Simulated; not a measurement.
**IrO2 (P4_2/mnm): zone-centre modes under pressure**

Wanted: Grüneisen parameters and pressure coefficients of the modes of IrO2 (P4_2/mnm).

Method: DFT LDA, scalar-relativistic, plane waves, PAW; PAW set soft_1.

## (1) The structure

The structure is tetragonal, space group P4_2/mnm (No. 136). Conventional cell: a = 4.505 Å, b = 4.505 Å, c = 3.159 Å, α = 90.00°, β = 90.00°, γ = 90.00°. Nearest to O lie 3 Ir at 1.96 to 2.00 Å. Nearest to Ir lie 6 O at 1.96 to 2.00 Å. Farther neighbours and most contacts between anions are not listed.

## (2) A rough relaxation first

A rough relaxation comes first, because large forces or stress need no tight tolerances yet.

input.yaml

```yaml
crystal:
  lattice:
    - [4.5051, 0.0, 0.0]
    - [0.0, 4.5051, 0.0]
    - [0.0, 0.0, 3.1586]
  atoms:
    - { symbol: O, position: [0.3077, 0.3077, 0.0] }
    - { symbol: O, position: [0.1923, 0.8077, 0.5] }
    - { symbol: O, position: [0.6923, 0.6923, 0.0] }
    - { symbol: O, position: [0.8077, 0.1923, 0.5] }
    - { symbol: Ir, position: [0.0, 0.0, 0.0] }
    - { symbol: Ir, position: [0.5, 0.5, 0.5] }
kpoints:
  mp_grid: { grid: [4, 4, 6] }
hamiltonian:
  xc: lda
  pseudopotentials: { kind: paw, paw: { folder: soft_1 }, xc_functional: pbe }
scf:
  occupations: { method: gaussian, width: 0.1 }
output:
  forces: true
  stress: true
  eigenvalues: true
relax:
  adjacent_minimum: "off"
  f_tol: 0.05
  max_steps: 80
  cell: { stress_tol: 0.5 }
```

The run is started by

```console
$ dft run input.yaml --threads 8 --pin off --max-ram 16384MiB --backend cpu --events-out ev --progress --plain --runs-dir out
```

Numbers of over 12 decimals in the logs are rounded to 6 here.

The program printed:

```text
The last accepted step is kept in <dir> (removed where the run ends without a failure and the disk answers)
Engine: dft, x86_64-unknown-linux-gnu
Pseudopotentials: kind: paw
Pseudopotential: O, paw, valence charge 6, recommended cutoff 420 eV (normal), soft_1/O.paw
Pseudopotential: Ir, paw, valence charge 17, recommended cutoff 420 eV (normal), soft_1/Ir.paw
Functional definition: SPW92
[...]
cell:  # Å, volume = 61.6586 Å³
    - [4.432850, 0, 0.0]
    - [0, 4.432850, 0.0]
    - [0.0, 0.0, 3.137816]
  atoms:
    - { symbol: O, position: [0.309103, 0.309103, 0.0] }
    - { symbol: O, position: [0.190897, 0.809103, 0.500000] }
    - { symbol: O, position: [0.690897, 0.690897, 0.0] }
    - { symbol: O, position: [0.809103, 0.190897, 0.500000] }
    - { symbol: Ir, position: [-1.284152411654985e-19, 0, 0.0] }
    - { symbol: Ir, position: [0.5, 0.5, 0.500000] }
[key lines of the parts left out:]
SCF converged after 6 iterations
Free energy (F): -25545.530218 eV
Fermi energy:    14.933956 eV
P = ⅓ Tr σ = -0.2088 GPa (-2.088 kbar)
```

Run time: 2.2 s. Hardware: 8 threads of AMD EPYC 7B13 (Zen 3), shared host; peak memory 0.49 GiB.

This run has no spin polarisation, although Ir can carry a moment.

Step by step:

| step | energy less that of the first step (eV) | largest force component (eV/Å) | pressure (GPa) | volume (Å³) |
| --- | --- | --- | --- | --- |
| 1 | 0.0000 | 0.1446 | -11.41 | 64.11 |
| 2 | -0.1022 | 0.0217 | -0.11 | 61.67 |
| 3 | -0.1024 | 0.0060 | 0.03 | 61.66 |
| 4* | -0.0940 | 0.0061 | -0.21 | 61.66 |

Relaxation steps marked * repeat the geometry before them on a plane-wave basis chosen anew for their cell, so energy and pressure can jump there.

Forces are held to the 16 operations that the run works with; a distortion that breaks them can't arise in this run.

| conventional cell, symmetrised | before | after | change |
| --- | --- | --- | --- |
| a (Å) | 4.505 | 4.433 | -1.6 % |
| b (Å) | 4.505 | 4.433 | -1.6 % |
| c (Å) | 3.159 | 3.138 | -0.7 % |
| volume (Å³/atom) | 10.68 | 10.28 | -3.8 % |

This step gave:

- pressure: -0.2088 GPa
- volume per atom: 10.28 Å³
- gap on the k-mesh: 0 eV

In this step the volume went from 10.68 to 10.28 Å³/atom.

## (3) Bringing the structure to rest

The cell and atoms are relaxed, since residual forces and stress would shift the frequencies.

input.yaml, the sections that differ from step 2:

```yaml
crystal:
  lattice:
    - [4.4328503875, 0.0, 0.0]
    - [0.0, 4.4328503875, 0.0]
    - [0.0, 0.0, 3.1378158379]
  atoms:
    - { symbol: O, position: [0.3091032506, 0.3091032506, 0.0] }
    - { symbol: O, position: [0.1908967494, 0.8091032506, 0.5] }
    - { symbol: O, position: [0.6908967494, 0.6908967494, 0.0] }
    - { symbol: O, position: [0.8091032506, 0.1908967494, 0.5] }
    - { symbol: Ir, position: [0.0, 0.0, 0.0] }
    - { symbol: Ir, position: [0.5, 0.5, 0.5] }
kpoints:
  mp_grid: { grid: [8, 8, 12] }
relax:
  adjacent_minimum: "off"
  f_tol: 0.005
  max_steps: 80
  cell: { stress_tol: 0.05 }
# hamiltonian, scf, output: as in step 2
```

The program printed:

```text
[...]
Crystal: 6 atoms, lattice volume = 61.659 Å³
Basis set: ecut = 420 eV, 1195 PW (Γ)
Bands: 35, of which v1, the nominal top of the filled ones, is band 29 counted from 1 (28 counted from 0)
Symmetry: 16 space group operations
[...]
k-points: 105 of 768
[...]
cell:  # Å, volume = 61.6239 Å³
    - [4.432982, 0, 0.0]
    - [0, 4.432982, 0.0]
    - [0.0, 0.0, 3.135863]
  atoms:
    - { symbol: O, position: [0.309012, 0.309012, 0.0] }
    - { symbol: O, position: [0.190988, 0.809012, 0.500000] }
    - { symbol: O, position: [0.690988, 0.690988, 0.0] }
    - { symbol: O, position: [0.809012, 0.190988, 0.500000] }
    - { symbol: Ir, position: [0, 0, 0.0] }
    - { symbol: Ir, position: [0.5, 0.5, 0.500000] }
[key lines of the parts left out:]
SCF converged after 4 iterations
Free energy (F): -25545.534078 eV
Fermi energy:    14.980706 eV
P = ⅓ Tr σ = -0.0036 GPa (-0.036 kbar)
```

Elapsed: 5.2 s, on 8 threads; peak memory 0.61 GiB; 35 s of CPU time.

Little changed from the start: no atom moved by 0.005 Å and no cell edge by 0.1 %.

This step gave:

- pressure: -0.003621 GPa
- volume per atom: 10.27 Å³

In this step the volume went from 10.28 to 10.27 Å³/atom.

## (4) Tight relaxation

Phonons need small forces and stress, so the relaxation is finished with tight tolerances on 8×8×12 k points.

input.yaml, the sections that differ from step 3:

```yaml
crystal:
  lattice:
    - [4.4329819702, 0.0, 0.0]
    - [0.0, 4.4329819702, 0.0]
    - [0.0, 0.0, 3.1358627228]
  atoms:
    - { symbol: O, position: [0.3090124438, 0.3090124438, 0.0] }
    - { symbol: O, position: [0.1909875562, 0.8090124438, 0.5] }
    - { symbol: O, position: [0.6909875562, 0.6909875562, 0.0] }
    - { symbol: O, position: [0.8090124438, 0.1909875562, 0.5] }
    - { symbol: Ir, position: [0.0, 0.0, 0.0] }
    - { symbol: Ir, position: [0.5, 0.5, 0.5] }
scf:
  occupations: { method: methfessel_paxton, width: 0.2 }
relax:
  adjacent_minimum: "off"
  f_tol: 0.001
  max_steps: 60
  cell: { stress_tol: 0.01 }
# kpoints, hamiltonian, output: as in step 3
```

The program printed:

```text
[...]
Crystal: 6 atoms, lattice volume = 61.624 Å³
Basis set: ecut = 420 eV, 1195 PW (Γ)
Bands: 35, of which v1, the nominal top of the filled ones, is band 29 counted from 1 (28 counted from 0)
Symmetry: 16 space group operations
[...]
k-points: 105 of 768
[...]
cell:  # Å, volume = 61.6178 Å³
    - [4.432942, 0.0, 0.0]
    - [0.0, 4.432942, 0.0]
    - [0.0, 0.0, 3.135613]
  atoms:
    - { symbol: O, position: [0.309008, 0.309008, 0.0] }
    - { symbol: O, position: [0.190992, 0.809008, 0.500000] }
    - { symbol: O, position: [0.690992, 0.690992, 0.0] }
    - { symbol: O, position: [0.809008, 0.190992, 0.500000] }
    - { symbol: Ir, position: [0, 0, 0.0] }
    - { symbol: Ir, position: [0.5, 0.5, 0.500000] }
[key lines of the parts left out:]
SCF converged after 5 iterations
Free energy (F): -25545.526676 eV
Fermi energy:    14.983515 eV
P = ⅓ Tr σ = -0.0010 GPa (-0.010 kbar)
```

Wall time 4.1 s (8 threads); peak memory 0.6 GiB.

Little changed from the start: no atom moved by 0.005 Å and no cell edge by 0.1 %.

This step gave:

* pressure: -9.89e-4 GPa

The largest force component left is 0.29 meV/Å and the pressure is -0.001 GPa, within the tolerances set. The cell now holds 10.27 Å³/atom.

## (5) Modes at rest

The force constants come from the linear response of the density to a displacement.

The modes at rest are the reference of the series.

input.yaml, the sections that differ from step 4:

```yaml
crystal:
  lattice:
    - [4.4329418688, 0.0, 0.0]
    - [0.0, 4.4329418688, 0.0]
    - [0.0, 0.0, 3.135612844]
  atoms:
    - { symbol: O, position: [0.3090084827, 0.3090084827, 0.0] }
    - { symbol: O, position: [0.1909915173, 0.8090084827, 0.5] }
    - { symbol: O, position: [0.6909915173, 0.6909915173, 0.0] }
    - { symbol: O, position: [0.8090084827, 0.1909915173, 0.5] }
    - { symbol: Ir, position: [0.0, 0.0, 0.0] }
    - { symbol: Ir, position: [0.5, 0.5, 0.5] }
output:
  eigenvalues: true
phonons:
  method: dfpt
# kpoints, hamiltonian, scf: as in step 4
# relax: removed
```

The program printed:

```text
zone centre: on kpoints.mp_grid the ground state, and the responses unless they are solved on pairs of k-points, stand on 238 of the mesh's 768 k-points, reduced under 2 symmetry operations, with k and −k counted as one. Each operation leaves every solved displacement unchanged or reverses it
[...]
Crystal: 6 atoms, lattice volume = 61.618 Å³
Basis set: ecut = 420 eV, 1195 PW (Γ), exchange–correlation on 60×60×48 points (8 copies of the dense FFT grid, shifted against one another)
Bands: 35, of which v1, the nominal top of the filled ones, is band 29 counted from 1 (28 counted from 0)
Symmetry: 16 space group operations
k-points: 238 of 768 (irreducible under 2 space group operations, time reversal used)
[...]
SCF iter   1: F=—  HF=-25545.945879 eV  |F-HF|=—  |Δ(HF+E_count)|=         —  Δρ=9.25e-2  dr2=1.95e0  ethr=3.10e-3  ⟨swp⟩=5.1  Hψ=31113  notcnv=0
[...]
SCF iter  10: F=-25545.526679 eV  HF=-25545.526679 eV  |F-HF|=1.46e-11  |Δ(HF+E_count)|=  5.46e-11  S|Δr|=    0.00e0  Δρ=1.62e-7  dr2=9.07e-12  ethr=1.00e-12  ⟨swp⟩=9.4  Hψ=45755  notcnv=0
SCF 1 converged in 10 iterations: F = -25545.526679 eV  dr2 = 9.07e-12
[...]
DFPT response loops at Γ: preconditioner auto → Kerker (q_TF=auto, 2.701 Å⁻¹) (partly filled bands, converged f_vac=0.013); β = 1.00, the filter's whole step (`scf.mixing.beta` (0.50) is not read by the response loops under this deck's `scf.mixing.preconditioner`; to damp them name `kerker` or `kerker_dos`, under which they read `scf.mixing.beta`, and type it under 1.00, their step now; both keys bind the ground state too); Broyden in place of MSR1
SCF converged after 10 iterations
[...]
Free energy (F): -25545.526679 eV
[...]
Internal energy: -25545.530676 eV  (E = F + TS)
E sigma→0 (E₀):  -25545.527678 eV
Entropy (-TS):   0.003997 eV (0.666 meV/atom)
Fermi energy:    14.983515 eV
[...]
--- Band table (eV; the first three rows and the last of 238) ---
  k-point 0: bands = [... 25 lower, 12.4145, 12.4791, 12.5330, 12.6993, 15.9334, 16.3305, 19.3125, 19.3353, ... 2 higher]
  k-point 1: bands = [... 25 lower, 12.5860, 12.7873, 12.9204, 12.9204, 16.1010, 16.2536, 19.1225, 19.1225, ... 2 higher]
  k-point 2: bands = [... 25 lower, 12.9087, 13.0173, 13.6041, 13.6041, 16.0311, 16.5349, 18.6478, 18.6478, ... 2 higher]
  k-point 237: bands = [... 25 lower, 13.0558, 13.6566, 13.6566, 14.4670, 14.4670, 17.3230, 17.3230, 18.3733, ... 2 higher]
--- Phonons (Γ-DFPT): 4 representative perturbations + reference, on 238 of 768 k-points (Σ response iterations 14) ---
  k mesh reduced under 2 symmetry operations, with k and −k counted as one. Each operation leaves every solved displacement unchanged or reverses it
  ASR residual: 8.938e-5 → 0.000e0 eV/Å²; symmetrization residual: 4.550e-6 eV/Å²
  ASR residual per site (eV/Å²): 8.94e-5 8.94e-5 8.94e-5 8.94e-5 4.60e-5 4.60e-5
  Γ frequencies (cm⁻¹): 0.00 0.00 0.00 180.33 189.74 242.97 242.97 377.20 385.80 385.80 588.97 588.97 717.21 730.34 761.48 773.89 774.08 774.08
  non-analytic LO–TO correction: not included (Born effective charges unavailable; polar crystals: no LO–TO splitting at Γ)
```

Wall time 32 s (8 threads); peak memory 1.7 GiB.

Numbers from this step:

```
sum-rule residual before enforcement                    : 8.94e-5 eV/Å²
point group                                             : 4/mmm
highest optical mode at the zone centre (no LO-TO term) : 774.1 cm⁻¹
lowest optical zone-centre mode                         : 180.3 cm⁻¹
```

Patterns of degenerate modes are one choice out of their space. Modes at Γ, with each element's share of the kinetic energy:

| mode | frequency (cm⁻¹) | symmetry | O % | Ir % |
| --- | --- | --- | --- | --- |
| 1 | 0.0 | acoustic | 14 | 86 |
| 2 | 0.0 | acoustic | 14 | 86 |
| 3 | 0.0 | acoustic | 14 | 86 |
| 4 | 180.3 | B1g | 100 | 0 |
| 5 | 189.7 | B1u | 3 | 97 |
| 6 | 243.0 | Eu | 3 | 97 |
| 7 | 243.0 | Eu | 3 | 97 |
| 8 | 377.2 | A2g | 100 | 0 |
| 9 | 385.8 | Eu | 90 | 10 |
| 10 | 385.8 | Eu | 90 | 10 |
| 11 | 589.0 | Eg | 100 | 0 |
| 12 | 589.0 | Eg | 100 | 0 |
| 13 | 717.2 | A2u | 86 | 14 |
| 14 | 730.3 | B1u | 97 | 3 |
| 15 | 761.5 | B2g | 100 | 0 |
| 16 | 773.9 | A1g | 100 | 0 |
| 17 | 774.1 | Eu | 93 | 7 |
| 18 | 774.1 | Eu | 93 | 7 |

Displacements in mode 4 (180.3 cm⁻¹), the largest set to 1:
```
O1  -1.00  1.00  0.00
O2   1.00  1.00  0.00
O3   1.00 -1.00  0.00
O4  -1.00 -1.00  0.00
Ir5  0.00  0.00  0.00
Ir6  0.00  0.00  0.00
```

Displacements in mode 17 (774.1 cm⁻¹), the largest set to 1:
```
O1  -0.03 -0.14  0.00
O2  -0.99  1.00  0.00
O3  -0.03 -0.14  0.00
O4  -0.99  1.00  0.00
Ir5  0.10 -0.09  0.00
Ir6  0.07 -0.06  0.00
```

Before it was imposed, the acoustic sum rule was missed by 8.9e-5 eV/Å². Small misses are needed for a sound result but don't prove that mesh and cutoff are converged. The lowest optical mode is real, 180 cm⁻¹.

## (6) A member of the series: 1.06 times the volume at rest

The cell is set to 1.06 times the volume at rest, and shape and atoms relax at that volume.

input.yaml, the sections that differ from step 5:

```yaml
crystal:
  lattice:
    - [4.5344082484, 0.0, 0.0]
    - [0.0, 4.5344082484, 0.0]
    - [0.0, 0.0, 3.1766629316]
  atoms:
    - { symbol: O, position: [0.3086242077, 0.3086242077, 0.0] }
    - { symbol: O, position: [0.1913757923, 0.8086242077, 0.5] }
    - { symbol: O, position: [0.6913757923, 0.6913757923, 0.0] }
    - { symbol: O, position: [0.8086242077, 0.1913757923, 0.5] }
    - { symbol: Ir, position: [0.0, 0.0, 0.0] }
    - { symbol: Ir, position: [0.5, 0.5, 0.5] }
output:
  forces: true
  stress: true
  eigenvalues: true
relax:
  adjacent_minimum: "off"
  f_tol: 0.001
  max_steps: 60
  cell: { stress_tol: 0.01, fix: [volume] }
# kpoints, hamiltonian, scf: as in step 5
# phonons: removed
```

The program printed:

```text
[...]
Crystal: 6 atoms, lattice volume = 65.315 Å³
Basis set: ecut = 420 eV, 1251 PW (Γ)
Bands: 35, of which v1, the nominal top of the filled ones, is band 29 counted from 1 (28 counted from 0)
Symmetry: 16 space group operations
[...]
k-points: 105 of 768
[...]
cell:  # Å, volume = 65.3149 Å³
    - [4.541311, 0, 0.0]
    - [0, 4.541311, 0.0]
    - [0.0, 0.0, 3.167014]
  atoms:
    - { symbol: O, position: [0.308520, 0.308520, 0.0] }
    - { symbol: O, position: [0.191480, 0.808520, 0.5] }
    - { symbol: O, position: [0.691480, 0.691480, 0.0] }
    - { symbol: O, position: [0.808520, 0.191480, 0.5] }
    - { symbol: Ir, position: [0, 0, 0.0] }
    - { symbol: Ir, position: [0.5, 0.5, 0.5] }
[key lines of the parts left out:]
SCF converged after 5 iterations
Free energy (F): -25545.332220 eV
Fermi energy:    13.643172 eV
P = ⅓ Tr σ = -15.9456 GPa (-159.456 kbar)
```

Elapsed: 10 s, on 8 threads; peak memory 0.63 GiB.

Step by step:

| step | energy less that of the first step (eV) | largest force component (eV/Å) | pressure (GPa) | volume (Å³) |
| --- | --- | --- | --- | --- |
| 1 | 0.0000 | 0.0255 | -16.22 | 65.31 |
| 2 | -0.0009 | 0.0227 | -15.92 | 65.31 |
| 3 | -0.0010 | 0.0090 | -15.97 | 65.31 |
| 4 | -0.0010 | 0.0010 | -15.96 | 65.31 |
| 5 | -0.0010 | 0.0000 | -15.96 | 65.31 |
| 6* | -0.0010 | 0.0000 | -15.96 | 65.31 |
| 7 | -0.0010 | 0.0000 | -15.95 | 65.31 |
| 8* | -0.0010 | 0.0000 | -15.95 | 65.31 |

Relaxation steps marked * repeat the geometry before them on a plane-wave basis chosen anew for their cell, so energy and pressure can jump there.

Forces are held to the 16 operations that the run works with; a distortion that breaks them can't arise in this run.

| conventional cell, symmetrised | before | after | change |
| --- | --- | --- | --- |
| a (Å) | 4.534 | 4.541 | +0.2 % |
| b (Å) | 4.534 | 4.541 | +0.2 % |
| c (Å) | 3.177 | 3.167 | -0.3 % |
| volume (Å³/atom) | 10.89 | 10.89 | -0.0 % |

Numbers from this step:

| Quantity | Value |
| --- | --- |
| pressure | -15.95 GPa |
| volume per atom | 10.89 Å³ |

The largest force component left is 0.037 meV/Å, at a pressure of -15.95 GPa.

## (7) Zone-centre modes of the member: 1.06 times the volume at rest

The zone-centre modes follow for 1.06 times the volume at rest.

input.yaml, the sections that differ from step 6:

```yaml
crystal:
  lattice:
    - [4.541310812, 0.0, 0.0]
    - [0.0, 4.541310812, 0.0]
    - [0.0, 0.0, 3.1670135352]
  atoms:
    - { symbol: O, position: [0.3085200847, 0.3085200847, 0.0] }
    - { symbol: O, position: [0.1914799153, 0.8085200847, 0.5] }
    - { symbol: O, position: [0.6914799153, 0.6914799153, 0.0] }
    - { symbol: O, position: [0.8085200847, 0.1914799153, 0.5] }
    - { symbol: Ir, position: [0.0, 0.0, 0.0] }
    - { symbol: Ir, position: [0.5, 0.5, 0.5] }
output:
  eigenvalues: true
phonons:
  method: dfpt
# kpoints, hamiltonian, scf: as in step 6
# relax: removed
```

The program printed:

```text
[...]
Crystal: 6 atoms, lattice volume = 65.315 Å³
Basis set: ecut = 420 eV, 1251 PW (Γ), exchange–correlation on 64×64×48 points (8 copies of the dense FFT grid, shifted against one another)
Bands: 35, of which v1, the nominal top of the filled ones, is band 29 counted from 1 (28 counted from 0)
Symmetry: 16 space group operations
k-points: 238 of 768 (irreducible under 2 space group operations, time reversal used)
[...]
SCF iter   1: F=—  HF=-25545.799721 eV  |F-HF|=—  |Δ(HF+E_count)|=         —  Δρ=9.29e-2  dr2=2.28e0  ethr=3.10e-3  ⟨swp⟩=5.1  Hψ=30796  notcnv=0
[...]
SCF iter  10: F=-25545.332223 eV  HF=-25545.332223 eV  |F-HF|=7.28e-12  |Δ(HF+E_count)|=  8.00e-11  S|Δr|=    0.00e0  Δρ=1.48e-7  dr2=9.83e-12  ethr=1.00e-12  ⟨swp⟩=8.8  Hψ=46274  notcnv=0
SCF 1 converged in 10 iterations: F = -25545.332223 eV  dr2 = 9.83e-12
[...]
SCF converged after 10 iterations
[...]
Free energy (F): -25545.332223 eV
[...]
Internal energy: -25545.336010 eV  (E = F + TS)
E sigma→0 (E₀):  -25545.333170 eV
Entropy (-TS):   0.003786 eV (0.631 meV/atom)
Fermi energy:    13.643173 eV
[...]
--- Band table (eV; the first three rows and the last of 238) ---
  k-point 0: bands = [... 25 lower, 11.2712, 11.2762, 11.4488, 11.4531, 14.2833, 14.8573, 17.5748, 17.6601, ... 2 higher]
  k-point 1: bands = [... 25 lower, 11.3953, 11.5394, 11.7486, 11.7486, 14.4526, 14.7857, 17.4663, 17.4663, ... 2 higher]
  k-point 2: bands = [... 25 lower, 11.6616, 11.8024, 12.3836, 12.3836, 14.5787, 14.8831, 17.0284, 17.0284, ... 2 higher]
  k-point 237: bands = [... 25 lower, 11.9200, 12.4074, 12.4074, 13.1733, 13.1733, 15.8256, 15.8256, 16.6739, ... 2 higher]
[...]
ASR residual: 7.549e-5 → 0.000e0 eV/Å²; symmetrization residual: 4.147e-6 eV/Å²
  ASR residual per site (eV/Å²): 2.59e-5 2.59e-5 2.59e-5 2.59e-5 7.55e-5 7.55e-5
[...]
```

Wall time 33 s (8 threads); peak memory 1.9 GiB; 3.7 min of CPU time.

This step gave:

| Item | Value |
| --- | --- |
| sum-rule residual before enforcement | 7.55e-5 eV/Å² |
| highest optical mode at the zone centre (no LO-TO term) | 689.7 cm⁻¹ |
| lowest optical zone-centre mode | 177.0 cm⁻¹ |

Patterns of degenerate modes are one choice out of their space. The modes at Γ (shares of kinetic energy by element, %):

| mode | frequency (cm⁻¹) | symmetry | O % | Ir % |
| --- | --- | --- | --- | --- |
| 1 | 0.0 | acoustic | 14 | 86 |
| 2 | 0.0 | acoustic | 14 | 86 |
| 3 | 0.0 | acoustic | 14 | 86 |
| 4 | 177.0 | B1u | 2 | 98 |
| 5 | 210.6 | B1g | 100 | 0 |
| 6 | 219.8 | Eu | 2 | 98 |
| 7 | 219.8 | Eu | 2 | 98 |
| 8 | 373.4 | Eu | 91 | 9 |
| 9 | 373.4 | Eu | 91 | 9 |
| 10 | 374.6 | A2g | 100 | 0 |
| 11 | 531.7 | Eg | 100 | 0 |
| 12 | 531.7 | Eg | 100 | 0 |
| 13 | 662.1 | A2u | 86 | 14 |
| 14 | 673.0 | B2g | 100 | 0 |
| 15 | 677.2 | B1u | 98 | 2 |
| 16 | 680.7 | A1g | 100 | 0 |
| 17 | 689.7 | Eu | 93 | 7 |
| 18 | 689.7 | Eu | 93 | 7 |

Displacements in mode 4 (177.0 cm⁻¹), the largest set to 1:
```
O1   0.00  0.00 -0.37
O2   0.00  0.00  0.37
O3   0.00  0.00 -0.37
O4   0.00  0.00  0.37
Ir5  0.00  0.00  1.00
Ir6  0.00  0.00 -1.00
```

Displacements in mode 11 (531.7 cm⁻¹), the largest set to 1:
```
O1   0.00  0.00 -0.03
O2   0.00  0.00 -1.00
O3   0.00  0.00  0.03
O4   0.00  0.00  1.00
Ir5  0.00  0.00  0.00
Ir6  0.00  0.00  0.00
```

The lowest optical mode is real, 177 cm⁻¹, and the highest lies at 689.7 cm⁻¹.

Between step 5 and this run (volume ratio 1.06) the value for the highest optical mode at the zone centre (no LO-TO term) moves from 774 cm⁻¹ to 690 cm⁻¹ (-11 %).

(Continued in part 2 of 2.)

[Logs are printed without paths, hosts, clocks, repeated set-up lines and the standing remarks that a program may print on its own settings, such as how far it seeks lower states.]

[Hosts, paths, dates, database ids (printed as entryN), source tags and the programs' standing remarks are cut or masked in the printed files.]
